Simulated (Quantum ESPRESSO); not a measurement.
# Angle-resolved view of monolayer Al2ZnS4, part 2 of 9

Aim: the bands that angle-resolved photoemission would see on monolayer Al2ZnS4, and the vacuum level.

Quantum ESPRESSO 7.5; DFT, PBEsol, plane waves, ultrasoft GBRV pseudopotentials, scalar-relativistic.

So far, gap on the k-mesh (eV): step 2 (the crystal that the slab is cut from) 0.365.

**3. Relaxation**

System of this step: Al2ZnS4. The cell holds 7 atoms: 4 S, 2 Al and 1 Zn. Its edges and angles: a = 3.685 Å, b = 3.685 Å, c = 23.997 Å, α = 90.0°, β = 90.0°, γ = 120.0°. It derives from Al2ZnS4. How the cell was made: sheets cut from a layered crystal; 1 sheet. Regions: L1, 1 atom (1 S); L2, 1 atom (1 Al); L3, 1 atom (1 S); in, 2 atoms (1 Al and 1 S); rest, 2 atoms (1 Zn and 1 S). Vacuum lies along c.

The cut or typed positions aren't at rest, and spectra shift with geometry, so the relaxation comes first. A dipole correction cancels the field between unlike faces. A dispersion term is on.

relax.in

```
&control
  calculation = 'relax'
  prefix = 'pes'
  outdir = './tmp'
  pseudo_dir = './pp'
  tprnfor = .true.
  nstep = 45
  forc_conv_thr = 0.00117
  tefield = .true.
  dipfield = .true.
/
&system
  ibrav = 0
  nat = 7
  ntyp = 3
  ecutwfc = 40.0
  ecutrho = 200.0
  occupations = 'smearing'
  nbnd = 33
  smearing = 'fd'
  degauss = 0.00147
  vdw_corr = 'dft-d3'
  dftd3_version = 4
  edir = 3
  emaxpos = 0.98
  eopreg = 0.04
  eamp = 0.0
/
&electrons
  conv_thr = 4.2e-08
  mixing_beta = 0.3
  electron_maxstep = 120
  mixing_mode = 'local-TF'
/
&ions
/
ATOMIC_SPECIES
S 32.0600 s_pbesol_v1.4.uspp.F.UPF
Al 26.9815 al_pbesol_v1.uspp.F.UPF
Zn 65.3800 zn_pbesol_v1.uspp.F.UPF
CELL_PARAMETERS angstrom
 3.684873572 0.000000000 0.000000000
 -1.842436786 3.191194123 0.000000000
 0.000000000 0.000000000 23.997146633
ATOMIC_POSITIONS crystal
S 0.000000000 0.000000000 0.687462842
Al 0.666666667 0.333333333 0.650404076
S 0.666666667 0.333333333 0.556653603
Al 0.333333333 0.666666667 0.498210546
S 0.000000000 0.000000000 0.450759744
Zn 0.000000000 0.000000000 0.342726013
S 0.666666667 0.333333333 0.312537158
K_POINTS automatic
6 6 1 0 0 0
```

The run is started by

```sh
> OMP_NUM_THREADS=1 mpirun -n 4 pw.x -nk 4 -in relax.in > relax.out
```

What it wrote:

```text
[banner, memory and clock lines left out]
Program PWSCF v.7.5 starts

          URL

     Presently no symmetry can be used with electric field

     G-vector sticks info

     bravais-lattice index     =            0
     lattice parameter (alat)  =       6.9634  a.u.
     unit-cell volume          =    1904.2853 (a.u.)^3
     number of atoms/cell      =            7
     number of atomic types    =            3
     number of electrons       =        50.00
     number of Kohn-Sham states=           33
     kinetic-energy cutoff     =      40.0000  Ry
     charge density cutoff     =     200.0000  Ry
     scf convergence threshold =      4.2E-08
     mixing beta               =       0.3000
     number of iterations used =            8  local-TF  mixing
     energy convergence thresh.=      1.0E-04
     force convergence thresh. =      1.2E-03
     Exchange-correlation= SLA  PW   PSX  PSC
                           (   1   4  10   8   0   0   0)
     nstep                     =           45

     celldm(1)=   6.963402  celldm(2)=   0.000000  celldm(3)=   0.000000
     celldm(4)=   0.000000  celldm(5)=   0.000000  celldm(6)=   0.000000

     crystal axes: (cart. coord. in units of alat)
               a(1) = (   1.000000   0.000000   0.000000 )
               a(2) = (  -0.500000   0.866025   0.000000 )
               a(3) = (   0.000000   0.000000   6.512339 )

     reciprocal axes: (cart. coord. in units 2 pi/alat)
               b(1) = (  1.000000  0.577350 -0.000000 )
               b(2) = (  0.000000  1.154701  0.000000 )
               b(3) = (  0.000000 -0.000000  0.153555 )

     PseudoPot. # 1 for S  read from file:
     ./pp/s_pbesol_v1.4.uspp.F.UPF
     Pseudo is Ultrasoft + core correction, Zval =  6.0
     Generated by new atomic code, or converted to UPF format
     Using radial grid of  907 points,  6 beta functions with:
                l(1) =   0
                l(2) =   0
                l(3) =   1
                l(4) =   1
                l(5) =   2
                l(6) =   2
     Q(r) pseudized with  8 coefficients,  rinner =    1.300   1.300   1.300
                                                       1.300   1.300

     PseudoPot. # 2 for Al read from file:
     ./pp/al_pbesol_v1.uspp.F.UPF
     Pseudo is Ultrasoft + core correction, Zval =  3.0
     Generated by new atomic code, or converted to UPF format
     Using radial grid of  893 points,  3 beta functions with:
                l(1) =   0
                l(2) =   1
                l(3) =   2
     Q(r) pseudized with  8 coefficients,  rinner =    0.900   0.900   0.900
                                                       0.900   0.900

     PseudoPot. # 3 for Zn read from file:
     ./pp/zn_pbesol_v1.uspp.F.UPF
     Pseudo is Ultrasoft, Zval = 20.0
     Generated by new atomic code, or converted to UPF format
     Using radial grid of  943 points,  6 beta functions with:
                l(1) =   0
                l(2) =   0
                l(3) =   1
                l(4) =   1
                l(5) =   2
                l(6) =   2
     Q(r) pseudized with  8 coefficients,  rinner =    1.100   1.100   1.100
                                                       1.100   1.100

     atomic species   valence    mass     pseudopotential
     S                 6.00    32.06000     S ( 1.00)
     Al                3.00    26.98150     Al( 1.00)
     Zn               20.00    65.38000     Zn( 1.00)

     No symmetry found

   Cartesian axes

     site n.     atom                  positions (alat units)
         1        S      tau(   1) = (   0.0000000   0.0000000   4.4769912  )
         2        Al     tau(   2) = (   0.5000000   0.2886751   4.2356520  )
         3        S      tau(   3) = (   0.5000000   0.2886751   3.6251171  )
         4        Al     tau(   4) = (  -0.0000000   0.5773503   3.2445161  )
         5        S      tau(   5) = (   0.0000000   0.0000000   2.9355004  )
         6        Zn     tau(   6) = (   0.0000000   0.0000000   2.2319481  )
         7        S      tau(   7) = (   0.5000000   0.2886751   2.0353480  )

     DFT-D3 Dispersion Correction (3-body terms):
       Reference C6 values for interpolation:

         atom   Coordination number   C6
         Al         0.000          1081.08
         Al         0.965           875.51
         Al         1.931           513.50
         Al         2.915           307.19
         S          0.000           268.01
         S          0.995           261.99
         S          1.990           251.62
         Zn         0.000           681.04
         Zn         1.942           306.91

       Values used:

         atom   Coordination number  R0_AB[au]  C6      C8
         S          3.087            3.128    251.62  12327.26
         Al         4.320            3.789    307.19  29441.30
         S          3.964            3.128    251.62  12327.25
         Al         5.904            3.789    307.19  29441.29
         S          3.967            3.128    251.62  12327.25
         Zn         3.999            3.053    306.91  23930.67
         S          3.082            3.128    251.62  12327.26

         Molecular C6 ( Ry / a.u.^6 ) =     13391.37

     number of k points=    20  Fermi-Dirac smearing, width (Ry)=  0.0015
                       cart. coord. in units 2pi/alat
        k(    1) = (   0.0000000   0.0000000   0.0000000), wk =   0.0555556
        k(    2) = (   0.0000000   0.1924501   0.0000000), wk =   0.1111111
        k(    3) = (   0.0000000   0.3849002   0.0000000), wk =   0.1111111
        k(    4) = (   0.0000000  -0.5773503   0.0000000), wk =   0.0555556
        k(    5) = (   0.1666667   0.0962250   0.0000000), wk =   0.1111111
        k(    6) = (   0.1666667   0.2886751   0.0000000), wk =   0.1111111
        k(    7) = (   0.1666667   0.4811252   0.0000000), wk =   0.1111111
        k(    8) = (   0.1666667  -0.4811252   0.0000000), wk =   0.1111111
        k(    9) = (   0.1666667  -0.2886751   0.0000000), wk =   0.1111111
        k(   10) = (   0.1666667  -0.0962250   0.0000000), wk =   0.1111111
        k(   11) = (   0.3333333   0.1924501   0.0000000), wk =   0.1111111
        k(   12) = (   0.3333333   0.3849002   0.0000000), wk =   0.1111111
        k(   13) = (   0.3333333   0.5773503   0.0000000), wk =   0.1111111
        k(   14) = (   0.3333333  -0.3849002   0.0000000), wk =   0.1111111
        k(   15) = (   0.3333333  -0.1924501   0.0000000), wk =   0.1111111
        k(   16) = (   0.3333333   0.0000000   0.0000000), wk =   0.1111111
[...]
atom    1 type  1   force =     0.00000005   -0.00000009    0.00074138
     atom    2 type  2   force =    -0.00000006    0.00000008   -0.00356608
     atom    3 type  1   force =    -0.00000002   -0.00000003    0.00092811
     atom    4 type  2   force =     0.00000007    0.00000005   -0.00425811
     atom    5 type  1   force =    -0.00000010   -0.00000002    0.00284648
     atom    6 type  3   force =    -0.00000084    0.00000051    0.00392575
     atom    7 type  1   force =     0.00000090   -0.00000051   -0.00061753

     Total force =     0.007494     Total SCF correction =     0.000052
     Energy error            =      8.5E-05 Ry
     Gradient error          =      4.3E-03 Ry/Bohr

     number of scf cycles    =  11
     number of bfgs steps    =  10

     energy             old  =    -571.1646212264 Ry
     energy             new  =    -571.1647066224 Ry

     CASE: energy            _new < energy            _old

     new trust radius        =       0.0346090771 bohr
     new conv_thr            =       0.0000000004 Ry

ATOMIC_POSITIONS (crystal)
S                0.0000003104       -0.0000001221        0.6853948490
Al               0.6666669865        0.3333330490        0.6477282448
S                0.6666668631        0.3333331769        0.5559618370
Al               0.3333332654        0.6666664084        0.4975529788
S                0.0000001339       -0.0000001012        0.4513232820
Zn              -0.0000002446        0.0000002690        0.3427953675
S                0.6666660192        0.3333339860        0.3179974229

     XML data file
     NEW-OLD atomic charge density approx. for the potential

[...]
per-process dynamical memory:   117.1 Mb

     Self-consistent Calculation

[...]
total energy              =    -571.16480422 Ry
     estimated scf accuracy    <       0.00000011 Ry

     iteration #  9     ecut=    40.00 Ry     beta= 0.30
     Davidson diagonalization with overlap
     ethr =  2.30E-10,  avg # of iterations =  2.0

     negative rho (up, down):  4.226E-04 0.000E+00

     Adding external electric field

     Computed dipole along edir(3) :
        Dipole                0.3938 Ry au,          1.0009 Debye
        Dipole field          0.0026 Ry au,

        Potential amp.       -0.2263 Ry
        Total length         43.5341 bohr

     total energy              =    -571.16480422 Ry
     estimated scf accuracy    <       0.00000009 Ry

     iteration # 10     ecut=    40.00 Ry     beta= 0.30
     Davidson diagonalization with overlap
     ethr =  1.88E-10,  avg # of iterations =  1.1

     negative rho (up, down):  4.140E-04 0.000E+00

     Adding external electric field

     Computed dipole along edir(3) :
        Dipole                0.3938 Ry au,          1.0009 Debye
        Dipole field          0.0026 Ry au,

        Potential amp.       -0.2263 Ry
        Total length         43.5341 bohr

     total energy              =    -571.16480423 Ry
     estimated scf accuracy    <       0.00000007 Ry

     iteration # 11     ecut=    40.00 Ry     beta= 0.30
     Davidson diagonalization with overlap
     ethr =  1.39E-10,  avg # of iterations =  1.7

     negative rho (up, down):  4.112E-04 0.000E+00

     Adding external electric field

     Computed dipole along edir(3) :
        Dipole                0.3937 Ry au,          1.0007 Debye
        Dipole field          0.0026 Ry au,

        Potential amp.       -0.2262 Ry
        Total length         43.5341 bohr

     total energy              =    -571.16480424 Ry
     estimated scf accuracy    <       0.00000003 Ry

     iteration # 12     ecut=    40.00 Ry     beta= 0.30
     Davidson diagonalization with overlap
     ethr =  5.81E-11,  avg # of iterations =  1.3

     negative rho (up, down):  4.091E-04 0.000E+00

     Adding external electric field

     Computed dipole along edir(3) :
        Dipole                0.3937 Ry au,          1.0006 Debye
        Dipole field          0.0026 Ry au,

        Potential amp.       -0.2262 Ry
        Total length         43.5341 bohr

     total energy              =    -571.16480424 Ry
     estimated scf accuracy    <       0.00000002 Ry

     iteration # 13     ecut=    40.00 Ry     beta= 0.30
     Davidson diagonalization with overlap
     ethr =  3.97E-11,  avg # of iterations =  2.0

     negative rho (up, down):  4.092E-04 0.000E+00

     Adding external electric field

     Computed dipole along edir(3) :
        Dipole                0.3937 Ry au,          1.0006 Debye
        Dipole field          0.0026 Ry au,

        Potential amp.       -0.2262 Ry
        Total length         43.5341 bohr

     total energy              =    -571.16480424 Ry
     estimated scf accuracy    <          9.6E-10 Ry

     iteration # 14     ecut=    40.00 Ry     beta= 0.30
     Davidson diagonalization with overlap
     ethr =  1.92E-12,  avg # of iterations =  4.0

     negative rho (up, down):  4.093E-04 0.000E+00

     Adding external electric field

     Computed dipole along edir(3) :
        Dipole                0.3937 Ry au,          1.0006 Debye
        Dipole field          0.0026 Ry au,

        Potential amp.       -0.2262 Ry
        Total length         43.5341 bohr

     total energy              =    -571.16480424 Ry
     estimated scf accuracy    <          9.1E-10 Ry

     iteration # 15     ecut=    40.00 Ry     beta= 0.30
     Davidson diagonalization with overlap
     ethr =  1.83E-12,  avg # of iterations =  1.0

     negative rho (up, down):  4.083E-04 0.000E+00

     Adding external electric field

     Computed dipole along edir(3) :
        Dipole                0.3936 Ry au,          1.0005 Debye
        Dipole field          0.0026 Ry au,

        Potential amp.       -0.2262 Ry
        Total length         43.5341 bohr

     total energy              =    -571.16480424 Ry
     estimated scf accuracy    <          5.5E-10 Ry

     iteration # 16     ecut=    40.00 Ry     beta= 0.30
     Davidson diagonalization with overlap
     ethr =  1.09E-12,  avg # of iterations =  1.1

     negative rho (up, down):  4.057E-04 0.000E+00

     Adding external electric field

     Computed dipole along edir(3) :
        Dipole                0.3937 Ry au,          1.0006 Debye
        Dipole field          0.0026 Ry au,

        Potential amp.       -0.2262 Ry
        Total length         43.5341 bohr

     End of self-consistent calculation

          k = 0.0000 0.0000 0.0000 (  8005 PWs)   bands (ev):

[...]
k = 0.0000 0.1925 0.0000 (  8046 PWs)   bands (ev):

[...]
5.1220

          k = 0.0000 0.3849 0.0000 (  8128 PWs)   bands (ev):

[...]
5.7289

          k = 0.0000-0.5774 0.0000 (  8148 PWs)   bands (ev):

[...]
5.5627

          k = 0.1667 0.0962 0.0000 (  8046 PWs)   bands (ev):

[...]
5.1220

          k = 0.1667 0.2887 0.0000 (  8147 PWs)   bands (ev):

[...]
5.3787

          k = 0.1667 0.4811 0.0000 (  8165 PWs)   bands (ev):

[...]
6.0964

          k = 0.1667-0.4811 0.0000 (  8165 PWs)   bands (ev):

  -123.8290 -78.1740 -78.1444 -78.1443 -14.0338 -13.3325 -12.4176 -10.8999
    -7.5027  -6.5920  -5.5483  -5.4716  -5.4262  -5.3085  -5.2112  -5.0946
    -4.9621  -4.6107  -3.9099  -3.6171  -3.2282  -2.5151  -1.8300  -1.3012
     0.1374   1.8113   2.6599   2.9953   4.0562   4.6186   5.4326   5.8338
     6.0964

          k = 0.1667-0.2887 0.0000 (  8147 PWs)   bands (ev):

  -123.8290 -78.1740 -78.1444 -78.1443 -14.5322 -13.8215 -12.5649 -11.2492
    -6.8244  -5.7580  -5.6765  -5.5580  -5.2403  -5.1940  -5.1046  -4.9982
    -4.5018  -4.2373  -3.7400  -2.7418  -2.4232  -2.2384  -1.5286  -0.4858
    -0.0061   2.4315   2.9846   3.1135   3.6130   4.6238   4.8756   5.2675
     5.3787

          k = 0.1667-0.0962 0.0000 (  8046 PWs)   bands (ev):

  -123.8290 -78.1740 -78.1443
[key lines of the parts left out:]
the Fermi energy is     0.9288 ev
convergence has been achieved in  15 iterations
```

Wall time 8.9 min (4 MPI ranks of Intel Xeon Platinum 8488C (Sapphire Rapids), shared host); 35 min of CPU time.

Relaxation path:

| step | energy less that of the first step (eV) | largest force (eV/Å) |
| --- | --- | --- |
| 1 | 0.0000 | 0.5805 |
| 2 | -0.0134 | 0.3849 |
| 3 | -0.0251 | 0.3406 |
| 4 | -0.0330 | 0.2404 |
| 5 | -0.0368 | 0.2260 |
| 6 | -0.0402 | 0.1357 |
| 7 | -0.0422 | 0.0953 |
| 8 | -0.0428 | 0.1078 |
| 9 | -0.0437 | 0.1133 |
| 10 | -0.0447 | 0.1118 |
| 11 | -0.0459 | 0.1095 |
| 12 | -0.0472 | 0.1328 |
| 13 | -0.0485 | 0.1165 |
| 14 | -0.0496 | 0.0758 |
| 15 | -0.0501 | 0.0573 |
| 16 | -0.0502 | 0.0263 |

The atoms that moved most (Å):

| atom | dx | dy | dz | length |
| --- | --- | --- | --- | --- |
| S7 | 0.000 | 0.000 | 0.153 | 0.153 |
| Al2 | 0.000 | 0.000 | -0.084 | 0.084 |
| S1 | 0.000 | 0.000 | -0.064 | 0.064 |
| Zn6 | 0.000 | 0.000 | 0.039 | 0.039 |
| S3 | 0.000 | 0.000 | -0.032 | 0.032 |
| Al4 | 0.000 | 0.000 | -0.031 | 0.031 |
| S5 | 0.000 | 0.000 | 0.019 | 0.019 |

This step gave:

| Quantity | Value |
| --- | --- |
| free energy | -7771.0960 eV |
| Fermi energy | 0.9197 eV |

The relaxation ends 7.2 meV an atom lower, with a largest force of 0.026 eV/Å.

(Continued in part 3 of 9.)

[Logs are printed without paths, hosts, clocks, repeated set-up lines and the standing remarks that a program may print on its own settings, such as how far it seeks lower states.]

[Hosts, paths, dates, database ids (printed as entryN), source tags and the programs' standing remarks are cut or masked in the printed files.]

[Maps of the electrostatic potential energy from the unnamed code leave out the sawtooth potential of an applied field or a dipole correction, so their vacuum need not be flat; work functions include it.]
